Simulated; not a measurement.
# The antisite Al_N in AlN (F-43m) at charge −1, part 2 of 2

Aim: the structure, spin and electronic states of Al_N in AlN (F-43m) with charge −1. The model is a cell of 54 host atoms with 1 N taken out and 1 Al put in.

Plane-wave PAW DFT, r2SCAN; relaxation and single points of a defect supercell at fixed charge in a uniform background.

So far: Set-up; Geometry, r2SCAN.

### Step 3. Levels and charges at this geometry

Level of this step: plane-wave PAW DFT, r2SCAN; single point of a charged defect supercell on the structure relaxed with r2SCAN.

Defect states can disperse in a cell of this size, so the energy is taken again at a 2×2×2 shifted mesh, on the relaxed structure. This run also reports how far each state near the gap is spread, and the spin density at the nuclei.

The sampling is now a 2×2×2 shifted mesh.

Input file qm1_M1.point/input.yaml:

```yaml
crystal:
  checkpoint: "../qm1_M1.relax.run"
  host: checkpoint
total_charge: -1
basis:
  ecutwfc: 500
  xc_grid: 2
hamiltonian:
  xc: r2scan
kpoints:
  mp_grid: { grid: [2, 2, 2], shift: [0.5, 0.5, 0.5] }
magnetization:
  spin_polarized: true
  initial_magnetization: 1
  spin_locking: { lock_magnetization: hard }
scf:
  occupations: { method: fermi_dirac, width: 0.01 }
  max_iter: 80
output:
  forces: true
  eigenvalues: true
  charged_corrections:
    epsilon: 4.64
    static_epsilon: 8.52
    defect_position: [0.416667, 0.416667, 0.416667]
  eigenstates: { localisation: true }
  populations: true
  efg: {}
checkpoint:
  read: "../qm1_M1.relax.run"
  write: "../qm1_M1.point.run"
  compress: false
  write_wavefunctions: false
  write_every: 100000
```

The run is started by

```sh
> dft run input.yaml --threads 4 --pin off --max-ram 7536MiB --backend cpu --events-out ev --progress --plain --runs-dir out
```

Numbers of over 12 decimals in the logs are rounded to 6 here.

The log of the run:

```text
[...]
crystal.checkpoint: the structure is that of <dir>, a `relax` run, at its step 9: its result, under r2scan at a charge of -1 e; 54 atoms read, 0 with a starting moment; crystal.structure_sha256 for this input is
[...]
Crystal: 54 atoms, lattice volume = 563.217 Å³
Basis set: ecut = 500 eV, 14331 PW (Γ), exchange–correlation on 144×144×144 points (8 copies of the dense FFT grid, shifted against one another)
Bands: 162, of which v1, the nominal top of the filled ones, is band 108 counted from 1 (107 counted from 0)
Symmetry: 1 space group operations
[...]
k-points: 4 of 8 (time reversal used)
[...]
Stability of the state it starts from, as read at its close in the collinear treatment: not read, because the mixer in use, unlike msr1, does not test its closes by its own steps (another_mixer); its run was given moments
Starting moments: Σ|m| = 1 μB on 54 of 54 sites; this step starts from the density that it was given
[...]
SCF iter  12: F=-25200.044577 eV  HF=-25200.044577 eV  |F-HF|=7.42e-10  |Δ(HF+E_count)|=   5.33e-9  Δρ=4.50e-7 (↑4.49e-7 ↓4.50e-7)  dr2=3.70e-9  dr2_τ=2.89e-11  dr2_m=1.07e-10  M=1.000 μB ∫|m|=1.251 μB  ethr=6.43e-12  ⟨swp⟩=3.0  Hψ=2369  notcnv=0
SCF 1 converged in 12 iterations: F = -25200.044577 eV  dr2 = 3.70e-9
[...]
this state was not tested for a lower state beside it, because the mixer in use, unlike msr1, does not test its closes by its own steps (another_mixer; see scf.mixing.algorithm and scf.lower_state_search)
SCF converged after 12 iterations
Magnetization: 1.0000 μB (108.0000 up, 107.0000 down)
Absolute magnetization: 1.2638 μB (∫|ρ↑−ρ↓|, with the PAW one-centre terms)
[...]
Per-site moments (μB) at R_I (Å): [(-3.949212077301661e-5, 0.779184), (-0.000420881, 0.778224), (0.00199988, 0.753327), [... 51 left out ...]
Free energy (F): -25200.044577 eV
[...]
Internal energy: -25200.044577 eV  (E = F + TS)
E sigma→0 (E₀):  -25200.044577 eV
Fermi energy:    10.476997 (↑ 10.564159, ↓ 10.476997) eV
[...]
--- Forces (eV/Å), atoms counted from 1 ---
  atom   1  Al     0.04403860     0.05327865     0.04548428
  atom   2  N     -0.00423136    -0.04362476    -0.00965803
  [... 13 atoms left out ...]
  atom  16  N     -0.01573112    -0.03220083    -0.09245684
  [... 7 atoms left out ...]
  atom  24  N     -0.04625841    -0.12492965     0.00785456
  [... 2 atoms left out ...]
  atom  27  Al    -0.12198396     0.09327028    -0.13436155
  atom  28  Al     0.08964334    -0.11278798     0.07380184
  atom  29  Al     0.04782012     0.09779861    -0.13969378
  atom  30  N     -0.14004062    -0.10814856     0.00754518
  [... 1 atom left out ...]
  atom  32  N     -0.08216985    -0.03989325    -0.01726974
  atom  33  Al     0.01904443     0.08446588     0.05900555
  [... 6 atoms left out ...]
  atom  40  N      0.01761722    -0.14739990    -0.05913785
  [... 4 atoms left out ...]
  atom  45  Al    -0.12635267     0.09756678     0.08370494
  [... 9 atoms left out ...]
  max |Σ_I F_I| component: 9.26e-2 eV/Å
--- PAW observables at the nuclei: V_zz in 10²¹ V/m², potentials from the cell's mean, atoms counted from 1 ---
  [... 30 lines on atoms farther from the defect left out ...]
  atom  16  N  V_zz =    -1.624030   η = 0.6563   by run symmetry: allowed
            electrostatic potential = -516.870210 V   contact ρ = 1409.313329 e/Å³   contact ρ_s (e/Å³): all electrons +0.243839, valence +0.288111
  [... 14 lines on atoms farther from the defect left out ...]
  atom  24  N  V_zz =    -1.538508   η = 0.7921   by run symmetry: allowed
[...]
atom  27  Al V_zz =    -1.423166   η = 0.3550   by run symmetry: allowed
[...]
atom  28  Al V_zz =    +7.673375   η = 0.0705   by run symmetry: allowed
[...]
atom  29  Al V_zz =    +1.203243   η = 0.5778   by run symmetry: allowed
[...]
atom  30  N  V_zz =    -2.093489   η = 0.5676   by run symmetry: allowed
[...]
atom  32  N  V_zz =    -1.496034   η = 0.7207   by run symmetry: allowed
[...]
atom  33  Al V_zz =    +0.595732   η = 0.6195   by run symmetry: allowed
[...]
atom  40  N  V_zz =    -1.691667   η = 0.7421   by run symmetry: allowed
[...]
atom  45  Al V_zz =    +1.259862   η = 0.9042   by run symmetry: allowed
[...]
--- Charged-cell corrections in eV (Makov–Payne, q = -1.000 e, ε = 4.640 of the electrons, 8.520 with the ions) ---
[...]
E_corr1          = +0.542689  (monopole, q²α_M/2εL)
  F Makov-Payne    = n/a  (the rows are of the electrons' constant alone; dft place-levels tells what screens the charge)
[...]
--- Band table (eV; the first three rows and the last of 8) ---
[...]
[... further k-points left out ...]
--- Löwdin populations: 54 sites ---
  site symbol       q [e]    m [muB]
     0     Al      1.8760    -0.0004
     1      N      6.0653    -0.0005
  [... 13 atoms left out ...]
    15      N      6.0659     0.0419
  [... 7 atoms left out ...]
    23      N      6.0593     0.0501
  [... 2 atoms left out ...]
    26     Al      2.1700     0.0245
    27     Al      3.5427     0.4808
    28     Al      2.1528     0.0647
    29      N      6.0732     0.0229
  [... 1 atom left out ...]
    31      N      6.0630     0.0468
    32     Al      2.1301     0.1081
  [... 6 atoms left out ...]
    39      N      6.0610     0.0456
  [... 4 atoms left out ...]
    44     Al      2.1610     0.0483
  [... 9 atoms left out ...]
  spilling = 0.008886 (of n_electrons = 215.000000)
```

It took 2 min on 4 threads of Arm Neoverse V1, shared host; peak memory 2.9 GiB.

Under r2SCAN at a 2×2×2 shifted mesh the largest force component on this structure is 0.17 eV/Å, so it isn't at rest in these settings.

States next to the filling edge at the first k-point, on the run's own zero (eigenstates.tsv). The participation number counts the atoms that a state is spread over, of 54; bands count from 0.

| spin | band | energy (eV) | occupation | participation | largest share on | share |
| --- | --- | --- | --- | --- | --- | --- |
| down | 101 | 6.466 | 1.00 | 21.6 | N54 | 0.10 |
| down | 102 | 6.628 | 1.00 | 20.0 | N36 | 0.11 |
| down | 103 | 6.628 | 1.00 | 19.6 | N52 | 0.11 |
| down | 104 | 6.702 | 1.00 | 10.7 | Al28 | 0.26 |
| down | 105 | 10.042 | 1.00 | 7.6 | Al28 | 0.29 |
| down | 106 | 10.301 | 1.00 | 7.2 | Al28 | 0.30 |
| down | 107 | 11.141 | 0.00 | 7.9 | Al28 | 0.30 |
| down | 108 | 11.445 | 0.00 | 40.4 | Al27 | 0.06 |
| down | 109 | 11.681 | 0.00 | 42.9 | Al7 | 0.05 |
| down | 110 | 11.781 | 0.00 | 43.2 | Al33 | 0.05 |
| down | 111 | 12.100 | 0.00 | 36.3 | Al27 | 0.08 |
| up | 102 | 6.442 | 1.00 | 23.5 | N54 | 0.09 |
| up | 103 | 6.618 | 1.00 | 20.6 | N36 | 0.10 |
| up | 104 | 6.620 | 1.00 | 18.6 | N48 | 0.12 |
| up | 105 | 9.688 | 1.00 | 7.5 | Al28 | 0.31 |
| up | 106 | 10.005 | 1.00 | 7.1 | Al28 | 0.30 |
| up | 107 | 10.152 | 1.00 | 7.0 | Al28 | 0.30 |
| up | 108 | 11.434 | 0.00 | 40.4 | Al27 | 0.06 |
| up | 109 | 11.681 | 0.00 | 42.4 | Al7 | 0.05 |
| up | 110 | 11.716 | 0.00 | 44.7 | Al33 | 0.05 |
| up | 111 | 12.089 | 0.00 | 36.2 | Al27 | 0.08 |
| up | 112 | 12.466 | 0.00 | 40.6 | Al33 | 0.06 |

Under r2SCAN at the first k-point of a 2×2×2 shifted mesh, the highest filled state is spin down, spread over 7 of 54 atoms, and the lowest empty one, 0.84 eV above it, is spin down, spread over 8 of 54 atoms.

Valence electrons by atom (Löwdin), nearest atoms first, with the excess over far atoms of the same element, which can also hold differences between inequivalent host sites (the log counts sites from 0):

| atom | distance from the centre (Å) | electrons | excess |
| --- | --- | --- | --- |
| Al28 | 0.08 | 3.543 | 1.659 |
| Al33 | 2.15 | 2.130 | 0.246 |
| Al29 | 2.19 | 2.153 | 0.269 |
| Al45 | 2.20 | 2.161 | 0.277 |
| Al27 | 2.23 | 2.170 | 0.286 |
| N32 | 3.15 | 6.063 | -0.004 |
| N16 | 3.16 | 6.066 | -0.001 |
| N24 | 3.16 | 6.059 | -0.007 |

The largest moments in the atoms' spheres: Al28 0.12, N24 0.04, N32 0.04, N40 0.04, N16 0.03, Al33 0.03 μB.

Isotropic hyperfine couplings from the contact spin densities (Fermi contact term with core polarisation, no dipolar part), the largest:

| atom | isotope | distance from the centre (Å) | contact spin density (e/Å³) | A (MHz) |
| --- | --- | --- | --- | --- |
| Al33 | 27Al | 2.15 | 1.08 | 186.6 |
| Al29 | 27Al | 2.19 | 0.619 | 106.8 |
| Al45 | 27Al | 2.20 | 0.446 | 77.0 |
| Al28 | 27Al | 0.08 | 0.212 | 36.6 |
| Al27 | 27Al | 2.23 | 0.202 | 34.8 |
| Al19 | 27Al | 4.76 | 0.0929 | 16.0 |
| N24 | 14N | 3.16 | 0.308 | 14.7 |
| N32 | 14N | 3.15 | 0.288 | 13.8 |
| Al3 | 27Al | 4.76 | 0.0740 | 12.8 |
| N40 | 14N | 3.16 | 0.265 | 12.7 |

From the caveats of place-levels on the r2SCAN run of this state at a 2×2×2 shifted mesh, each cut to its opening words:

- charge −1 (1 μB): its alignment with the host at atomic sites is doubtful: the mean over the far sites moves by +0.2653 eV from their farther parts to their nearer, more than [...]
- charge −1 (1 μB): flagged: stability check not made

### Step 4. What came out

* charge: −1
* total moment: 1.00 μB, locked in the input
* energy gained in the first finished relaxation of this state as set up: 7.11 eV, from the randomly displaced start
* largest displacement from the ideal sites: 0.34 Å
* neighbours of Al28: Al 2.18, Al 2.19, Al 2.19, Al 2.22, N 3.11, N 3.11, N 3.13, N 3.16 Å
* correction by place-levels, image charge and alignment (r2SCAN): 0.15 eV
* move of Al28 off its site: 0.09 Å
* highest filled state at the first k-point: spin down, spread over 7 of 54 atoms
* lowest empty state at the first k-point: 0.84 eV above it, spin down, spread over 8 of 54 atoms

What this shows: At charge −1 the cell relaxes by 7.11 eV from its start (a figure that depends in part on that start) in its first finished relaxation; after the last one (r2SCAN) atoms stand up to 0.34 Å from the ideal sites; at the first k-point the highest filled state is spread over 7 of 54 atoms and the lowest empty one lies 0.84 eV above it. place-levels (r2SCAN) holds charge −1 at 1 μB, and puts (0/−1) at 3.72 eV and (−1/−2) at 4.16 eV (with band filling) above the valence top, with a gap of 3.93 eV. The energy fell by 7.115 eV from the randomly displaced start; against the sites as typed, Al27 ends farthest off, by 0.34 Å, once the mean shift is taken out. Against a neutral run at the same places, place-levels reads the difference in charge as narrow (1.28 Å where it is widest against the cell, wide from 1.31 Å); the carrier so read can be that of either run. What this leaves open: r2SCAN makes the gap too small and tends to spread out bound carriers; force components of up to 0.17 eV/Å remain in a run at the final settings.

[Logs are printed without paths, hosts, clocks, repeated set-up lines and the standing remarks that a program may print on its own settings, such as how far it seeks lower states.]

[Hosts, paths, dates, database ids (printed as entryN), source tags and the programs' standing remarks are cut or masked in the printed files.]

[A defect's name tells the site on which it was built; relaxed atoms can leave that site.]

[For some hosts the program warned that the k-mesh of the response run may be too coarse for force constants and the static dielectric constant; such warnings are not shown here.]
